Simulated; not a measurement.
# YVO4 (I4_1/amd): V_O, q = −1, part 2 of 2

Aim: the structure, spin and electronic states of V_O in YVO4 (I4_1/amd) with charge −1. The model is a cell of 24 host atoms with 1 O taken out.

Plane-wave PAW DFT, PBEsol; relaxation and single points of a defect supercell at fixed charge in a uniform background.

So far: The structure; Relaxation, PBEsol.

## 3. Single point

Level of this step: plane-wave PAW DFT, PBEsol; single point of a charged defect supercell on the structure relaxed with PBEsol; PAW set soft_1.

Defect states can disperse in a cell of this size, so the energy is taken again at a 2×2×2 shifted mesh, on the relaxed structure. This run also reports how far each state near the gap is spread, and the spin density at the nuclei.

The sampling is now a 2×2×2 shifted mesh.

Input file qm1_M1.point/input.yaml:

```yaml
crystal:
  checkpoint: "../qm1_M1.relax.run"
  host: checkpoint
total_charge: -1
basis:
  ecutwfc: 420
  xc_grid: 2
hamiltonian:
  xc: pbesol
  pseudopotentials: { kind: paw, paw: { folder: soft_1 }, xc_functional: pbe }
kpoints:
  mp_grid: { grid: [2, 2, 2], shift: [0.5, 0.5, 0.5] }
magnetization:
  spin_polarized: true
  initial_magnetization: 1
  spin_locking: { lock_magnetization: hard }
scf:
  occupations: { method: fermi_dirac, width: 0.01 }
  max_iter: 60
output:
  forces: true
  eigenvalues: true
  charged_corrections:
    epsilon: [4.01, 4.01, 4.89]
    static_epsilon: [9.78, 9.78, 15.47]
    defect_position: [0.184622, 0.5, 0.575205]
  eigenstates: { localisation: true }
  populations: true
  efg: {}
checkpoint:
  read: "../qm1_M1.relax.run"
  write: "../qm1_M1.point.run"
  compress: false
  write_wavefunctions: false
  write_every: 100000
```

The run is started by

```console
$ dft run input.yaml --threads 4 --pin off --max-ram 15073MiB --backend cpu --events-out ev --progress --plain --runs-dir out
```

Numbers of over 12 decimals in the logs are rounded to 6 here.

The log of the run:

```text
[...]
crystal.checkpoint: the structure is that of <dir>, a `relax` run, at its step 8: its result, under pbesol at a charge of -1 e; 23 atoms read, 0 with a starting moment; crystal.structure_sha256 for this input is
Y: output.efg is read without spin–orbit coupling, which moves field gradients at and beside such atoms by some per cent and up to a factor of two; PAW files take it under magnetization.noncollinear and magnetization.spin_orbit
[...]
Crystal: 23 atoms, lattice volume = 315.274 Å³
Basis set: ecut = 420 eV, 6121 PW (Γ), exchange–correlation on 96×96×90 points (8 copies of the dense FFT grid, shifted against one another)
Bands: 117, of which v1, the nominal top of the filled ones, is band 94 counted from 1 (93 counted from 0)
Symmetry: 1 space group operations
[...]
k-points: 4 of 8 (time reversal used)
[...]
Stability of the state it starts from, as read at its close in the collinear treatment: not read negative (Ritz values of 1 − χ₀K, real part plus size of imaginary part, from 1.0 to 1.2, by its mixing steps under no symmetry); [...]
Starting moments: Σ|m| = 1 μB on 23 of 23 sites; this step starts from the density that it was given
[...]
iter 1 solved again at ethr=1.66e-5 eV; its pass at ethr=3.10e-3 eV (dr2=3.10e-2 eV) is discarded
[...]
SCF iter  18: F=-35155.123227 eV  HF=-35155.123227 eV  |F-HF|=2.62e-10  |Δ(HF+E_count)|=   1.25e-9  Δρ=3.20e-7 (↑3.14e-7 ↓3.20e-7)  dr2=8.19e-10  dr2_m=1.71e-10  M=1.000 μB ∫|m|=1.193 μB  ethr=7.27e-12  ⟨swp⟩=3.0  Hψ=1724  notcnv=0
SCF 1 converged in 18 iterations: F = -35155.123227 eV  dr2 = 8.19e-10
[...]
SCF converged after 18 iterations
[...]
Magnetization: 1.0000 μB (94.0000 up, 93.0000 down)
Absolute magnetization: 1.1956 μB (∫|ρ↑−ρ↓|, with the PAW one-centre terms)
[...]
Per-site moments (μB) at R_I (Å): [(0.00724603, 0.936320), (0.00722501, 0.938499230848), (0.00560534, 0.934905), [... 20 left out ...]
Free energy (F): -35155.123227 eV
[...]
Internal energy: -35155.123225 eV  (E = F + TS)
E sigma→0 (E₀):  -35155.123226 eV
Entropy (-TS):   -0.000003 eV (-0.000 meV/atom)
Fermi energy:    9.566707 (↑ 9.566707, ↓ 9.293993) eV
[...]
--- Forces (eV/Å), atoms counted from 1 ---
  atom   1  Y      0.03216002    -0.00096001    -0.00602359
  atom   2  Y      0.05520207    -0.01450550     0.06896374
  atom   3  Y      0.04528333     0.03878354     0.01970940
  [... 3 atoms left out ...]
  atom   7  V      0.13997208     0.10099404    -0.10758039
  [... 3 atoms left out ...]
  atom  11  O      0.02220898    -0.02138862    -0.03606837
  atom  12  O     -0.02362924     0.03755560     0.04839720
  atom  13  O      0.08258409    -0.03152491    -0.01381967
  [... 1 atom left out ...]
  atom  15  O     -0.11159915    -0.01041397     0.03451477
  atom  16  O     -0.02618900     0.00951663     0.02260033
  [... 3 atoms left out ...]
  atom  20  O      0.02546214    -0.00479914    -0.09621902
  [... 1 atom left out ...]
  atom  22  O     -0.00946756    -0.10770086     0.07071864
  [... 1 atom left out ...]
  max |Σ_I F_I| component: 4.06e-6 eV/Å
--- PAW observables at the nuclei: V_zz in 10²¹ V/m², potentials from the cell's mean, atoms counted from 1 ---
  [... 2 lines on atoms farther from the defect left out ...]
  atom   2  Y  V_zz =    +7.519651   η = 0.5203   by run symmetry: allowed
            electrostatic potential = -5713.600418 V   contact ρ = 458740.992086 e/Å³   contact ρ_s (e/Å³): all electrons -0.057873, valence -0.057753
  atom   3  Y  V_zz =    +5.852552   η = 0.3976   by run symmetry: allowed
[...]
atom   7  V  V_zz =    -8.774177   η = 0.8790   by run symmetry: allowed
[...]
atom  11  O  V_zz =    -1.649535   η = 0.5605   by run symmetry: allowed
[...]
atom  12  O  V_zz =    -2.072722   η = 0.3947   by run symmetry: allowed
[...]
atom  13  O  V_zz =    -1.635237   η = 0.5024   by run symmetry: allowed
[...]
atom  15  O  V_zz =    +3.095511   η = 0.6226   by run symmetry: allowed
[...]
atom  16  O  V_zz =    +2.010069   η = 0.4590   by run symmetry: allowed
[...]
atom  20  O  V_zz =    -2.450326   η = 0.9000   by run symmetry: allowed
[...]
atom  22  O  V_zz =    +2.006663   η = 0.4689   by run symmetry: allowed
[...]
F Makov-Payne    = n/a  (the rows are of the electrons' constant alone; dft place-levels tells what screens the charge)
[...]
--- Band table (eV; the first three rows and the last of 8) ---
[...]
[... further k-points left out ...]
--- Löwdin populations: 23 sites ---
  site symbol       q [e]    m [muB]
     0      Y      9.9559     0.0330
     1      Y      9.9887     0.0336
     2      Y     10.0369     0.0256
  [... 3 atoms left out ...]
     6      V     12.0083     0.0830
  [... 3 atoms left out ...]
    10      O      6.6321    -0.0050
    11      O      6.6299    -0.0029
    12      O      6.6332    -0.0053
  [... 1 atom left out ...]
    14      O      6.6415    -0.0013
    15      O      6.6226    -0.0063
  [... 3 atoms left out ...]
    19      O      6.6551    -0.0048
  [... 1 atom left out ...]
    21      O      6.6212    -0.0066
  [... 1 atom left out ...]
  spilling = 0.003890 (of n_electrons = 187.000000)
```

Wall time 16 s (4 threads of Intel Xeon Platinum 8488C (Sapphire Rapids), shared host); peak memory 1.1 GiB; 60 s of CPU time.

Under PBEsol at a 2×2×2 shifted mesh the largest force component on this structure is 0.31 eV/Å, so it isn't at rest in these settings.

From eigenstates.tsv, first k-point; energies on the run's zero. The participation number counts the atoms that a state is spread over, of 23; bands count from 0.

```
spin  band  energy (eV)  occupation  participation  largest share on  share
down    87        5.560        1.00           11.3               O12   0.16
down    88        5.612        1.00           12.1               O17   0.16
down    89        5.648        1.00           12.8               O17   0.11
down    90        5.702        1.00           10.4               O23   0.16
down    91        5.933        1.00           13.5               O14   0.10
down    92        8.726        1.00            2.5                V7   0.62
down    93        9.815        0.00            6.3                V7   0.28
down    94        9.933        0.00            6.1                V6   0.34
down    95        9.967        0.00            5.1                V5   0.38
down    96       10.019        0.00            3.7                V8   0.49
down    97       10.064        0.00            5.0                V7   0.40
  up    88        5.611        1.00           12.6               O17   0.15
  up    89        5.647        1.00           12.7               O17   0.12
  up    90        5.701        1.00           10.4               O23   0.15
  up    91        5.928        1.00           13.5               O14   0.10
  up    92        8.691        1.00            2.6                V7   0.61
  up    93        9.457        1.00            7.2                V6   0.25
  up    94        9.733        0.00            6.4                V6   0.29
  up    95        9.761        0.00            3.4                V6   0.52
  up    96        9.818        0.00            5.0                V5   0.38
  up    97        9.880        0.00            4.4                V8   0.43
  up    98        9.963        0.00            4.8                V7   0.42
```

Under PBEsol at the first k-point of a 2×2×2 shifted mesh, the highest filled state is spin up, spread over 7 of 23 atoms, and the lowest empty one, 0.28 eV above it, is spin up, spread over 6 of 23 atoms.

Löwdin populations of the atoms near the centre, and their excess over far atoms of the same element, which can also hold differences between inequivalent host sites (the log counts sites from 0):

```
atom  distance from the centre (Å)  electrons  excess
  V7                          1.82     12.008   0.387
  Y2                          2.32      9.989   0.030
 O20                          2.49      6.655   0.028
  Y3                          2.52     10.037   0.078
 O15                          2.59      6.641   0.014
 O16                          2.81      6.623  -0.005
 O22                          2.81      6.621  -0.006
 O13                          2.96      6.633   0.006
```

The largest moments in the atoms' spheres: V6 0.25, V8 0.20, V5 0.15, V7 0.06, Y4 0.01, Y1 0.01 μB.

Contact couplings A = (2/3) μ0 ge μB gN μN ρs / (2S h), for each element's most abundant magnetic isotope:

```csv
atom,isotope,distance from the centre (Å),contact spin density (e/Å³),A (MHz)
V6,51V,3.42,-0.289,-50.5
V8,51V,4.66,-0.233,-40.6
V5,51V,3.81,-0.179,-31.2
V7,51V,1.82,-0.0800,-14.0
Y4,89Y,4.33,-0.103,3.4
O11,17O,2.97,-0.0289,2.6
O13,17O,2.96,-0.0279,2.5
O23,17O,3.30,-0.0249,2.2
O17,17O,3.31,-0.0243,2.2
O9,17O,5.89,-0.0234,2.1
```

## 4. A series in k-mesh

qm1_M1.s0/input.yaml, as its differences from qm1_M1.point/input.yaml of step 3:

```diff
@@ -11,3 +11,3 @@
 kpoints:
-  mp_grid: { grid: [2, 2, 2], shift: [0.5, 0.5, 0.5] }
+  mp_grid: { grid: [1, 1, 1] }
 magnetization:
@@ -26,8 +26,5 @@
     defect_position: [0.184622, 0.5, 0.575205]
-  eigenstates: { localisation: true }
-  populations: true
-  efg: {}
 checkpoint:
   read: "../qm1_M1.relax.run"
-  write: "../qm1_M1.point.run"
+  write: "../qm1_M1.s0.run"
   compress: false
```

Single points on the same structure, on Intel Xeon Platinum 8488C (Sapphire Rapids), shared host:

| setting | threads | energy less the last (eV) | largest force (eV/Å) | SCF cycles | time | peak memory (GiB) |
| --- | --- | --- | --- | --- | --- | --- |
| 1x1x1 Gamma | 4 | -0.0413 | 0.714 | 18 | 3.2 s | 0.60 |
| 1x1x1 zone corner | 4 | -0.1712 | 0.938 | 36 | 4.9 s | 0.70 |
| 2x2x2 Gamma | 4 | 0.0407 | 0.304 | 20 | 13 s | 1.3 |
| 2x2x2 shifted | 4 | -0.0390 | 0.305 | 18 | 13 s | 1.1 |
| 3x3x3 Gamma | 4 | 0.0000 | 0.271 | 18 | 39 s | 1.5 |

From the caveats of place-levels on the PBEsol run of this state at a 2×2×2 shifted mesh, each cut to its opening words:

- charge −1 (1 μB): it parts from the run at its places by a charge that spreads by about 2.9 Å along one vector (1.2 Å or more is wide), by its potential at epsilon [4.01, 4.01, [...]
- charge −1 (1 μB): a band-filling correction moves a carrier to the host's band edge, which changes its energy by -0.401 eV
- charge −1 (1 μB): the host's ions (past the first shell or, of a walk that freed a part, those that it held) aren't shown at rest: they stand up to 0.183 Å off their sites, 1.97 [...]
- charge −1 (1 μB): the far atoms show a dipole or second moment of the defect's charge, for which the correction takes or leaves out 0.112 eV: further moments aren't read, and [...]
- charge −1 (1 μB): its moments differ from the host's by 1.2 Bohr magnetons in all (their sizes sum to 1.2), and by over 0.25 at 1 of the sites, 1 far from the defect: check that [...]
- charge −1 (1 μB): its displacements don't fall off away from the defect: farther atoms stand 0.033 Å off the host's places

## 5. Outcome

| Quantity | Value |
| --- | --- |
| charge | −1 |
| total moment | 1.00 μB, locked in the input |
| energy gained in the first finished relaxation of this state as set up | 0.92 eV, from the randomly displaced start |
| largest displacement from the ideal sites | 0.19 Å |
| atoms nearest to the centre | V 1.82, Y 2.32, O 2.49, Y 2.52, O 2.59, O 2.81, O 2.81 Å |
| highest filled state at the first k-point | spin up, spread over 7 of 23 atoms |
| lowest empty state at the first k-point | 0.28 eV above it, spin up, spread over 6 of 23 atoms |
| largest moment in an atom's sphere | 0.25 μB on V6 |

**Reading.** At charge −1 the cell relaxes by 0.92 eV from its start (a figure that depends in part on that start) in its first finished relaxation; after the last one (PBEsol) atoms stand up to 0.19 Å from the ideal sites; at the first k-point the highest filled state is spread over 7 of 23 atoms and the lowest empty one lies 0.28 eV above it. place-levels (PBEsol) holds charge −1 at 1 μB, and puts (0/−1) at 2.94 eV (with band filling) above the valence top, with a gap of 2.93 eV. The energy fell by 0.920 eV from the randomly displaced start; against the sites as typed, O20 ends farthest off, by 0.19 Å, once the mean shift is taken out. Against a neutral run at the same places, place-levels reads the difference in charge as wide (2.92 Å where it is widest against the cell, wide from 1.23 Å); the carrier so read can be that of either run. Under PBEsol at a 2×2×2 shifted mesh, the place-levels run that reads this state adds a band-filling term of -0.40 eV, which it does where it finds carriers beyond a band edge of the host. Keep in mind: the images are only 6.2 Å apart; PBEsol makes the gap too small and tends to spread out bound carriers; force components of up to 0.31 eV/Å remain in a run at the final settings.

[Logs are printed without paths, hosts, clocks, repeated set-up lines and the standing remarks that a program may print on its own settings, such as how far it seeks lower states.]

[Hosts, paths, dates, database ids (printed as entryN), source tags and the programs' standing remarks are cut or masked in the printed files.]

[A defect's name tells the site on which it was built; relaxed atoms can leave that site.]

[For some hosts the program warned that the k-mesh of the response run may be too coarse for force constants and the static dielectric constant; such warnings are not shown here.]
